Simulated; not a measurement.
In doubt: one-shot GW on d or f shells is unsure (in some of the runs), so the values of those runs are not to be relied on.

System: InAgTe2 (I-42d).

Symmetry: I-42d, No. 122, tetragonal system. The conventional cell has a = 6.467 Å, b = 6.467 Å, c = 12.633 Å, α = 90.00°, β = 90.00°, γ = 90.00°. In has 4 Te at 2.74 Å nearest. Nearest to Ag lie 4 Te at 2.82 Å. Nearest to Te lie 2 In at 2.74 Å and 2 Ag at 2.82 Å. Farther neighbours and most contacts between anions are not listed.

```cif
data_structure
_symmetry_space_group_name_H-M 'P 1'
_symmetry_Int_Tables_number 1
_cell_length_a 7.7981
_cell_length_b 7.7981
_cell_length_c 7.7981
_cell_angle_alpha 131.004
_cell_angle_beta 131.004
_cell_angle_gamma 71.807
_cell_volume 264.19
loop_
_atom_site_label
_atom_site_type_symbol
_atom_site_fract_x
_atom_site_fract_y
_atom_site_fract_z
_atom_site_occupancy
In1 In 0.50000 0.50000 0.00000 1
In2 In 0.25000 0.75000 0.50000 1
Ag3 Ag 0.00000 0.00000 0.00000 1
Ag4 Ag 0.75000 0.25000 0.50000 1
Te5 Te 0.37500 0.38680 0.51180 1
Te6 Te 0.61320 0.12500 0.98820 1
Te7 Te 0.87500 0.86320 0.48820 1
Te8 Te 0.13680 0.62500 0.01180 1
```

The cell and positions come from the Crystallography Open Database and are kept as given unless a step says otherwise. Spin-orbit coupling is left out unless a run names it.

Gaps computed with an electronic-structure code without a self-energy: PBE 0.42 eV, PBE+SOC 0.22 eV and DDH-PBE0 0.94 eV.

What gap should G0W0 on PBE give (4×4×4 mesh, 993 empty bands, screening to 140 eV, PAW set soft_1 files)?

About 0.91 eV: on its mesh the run moves the gap from 0.42 eV by +0.50 eV. Among the scalar-relativistic levels given, DDH-PBE0 is nearest (+0.03 eV). Spin-orbit coupling is not in that value; its −0.19 eV at the PBE level would bring it to about 0.72 eV. Bands and cutoff are finite, so the gap is not at the basis limit. The miss can reach some tenths of an eV and take either sign; the mesh is an error of its own. The 4×4×4 mesh is coarse for this cell (its supercell is 31 Å along the shortest edge). The RPA ε∞ on it, from the PBE start, is 19.94 and 29.12; such meshes misread the long-range screening, most where the gap is narrow. A d shell, filled or nearly so, lies near the gap. One-shot GW converges very slowly in bands there, not always from below, and on a semilocal start the gap tends to come out low; starts rich in exact exchange can overshoot instead. The many-body steps are scalar-relativistic: spin-orbit coupling is not in them.

Measured cost of this study's runs, whether or not they are used above (InAgTe2, 8 atoms, cutoff 420 eV), all on 1 × NVIDIA H100 80GB HBM3 (shared by up to 6 runs) with 3 threads of AMD EPYC 7R13 (Zen 3), shared host:

| run | level | k-mesh | empty bands | screening cutoff | frequencies | wall time |
| --- | --- | --- | --- | --- | --- | --- |
| SCF and bands | PBE | 6×6×6 | – | – | – | 15 s |
| G0W0 | PBE | 4×4×4 | 993 | 140 eV | contour deformation | 3.1 min |
| SCF and bands | PBE, spin-orbit | 6×6×6 | – | – | – | 18 s |
| SCF and bands | dielectric-dependent PBE0 | 4×4×4 | – | – | – | 4.9 min |

[Paths, hosts, dates, memory and timing lines, banners, echoed tables and standing remarks are left out of the program output.]

[Logs are printed without paths, hosts, clocks, repeated set-up lines and the standing remarks that a program may print on its own settings, such as how far it seeks lower states.]

[Runs of the session that timed out or met a known fault of the program may be left out.]

[Cells called generated may have been cut or substituted from an entry of the Crystallography Open Database or the Materials Project.]

[Hosts, paths, dates, database ids (printed as entryN), source tags and the programs' standing remarks are cut or masked in the printed files.]
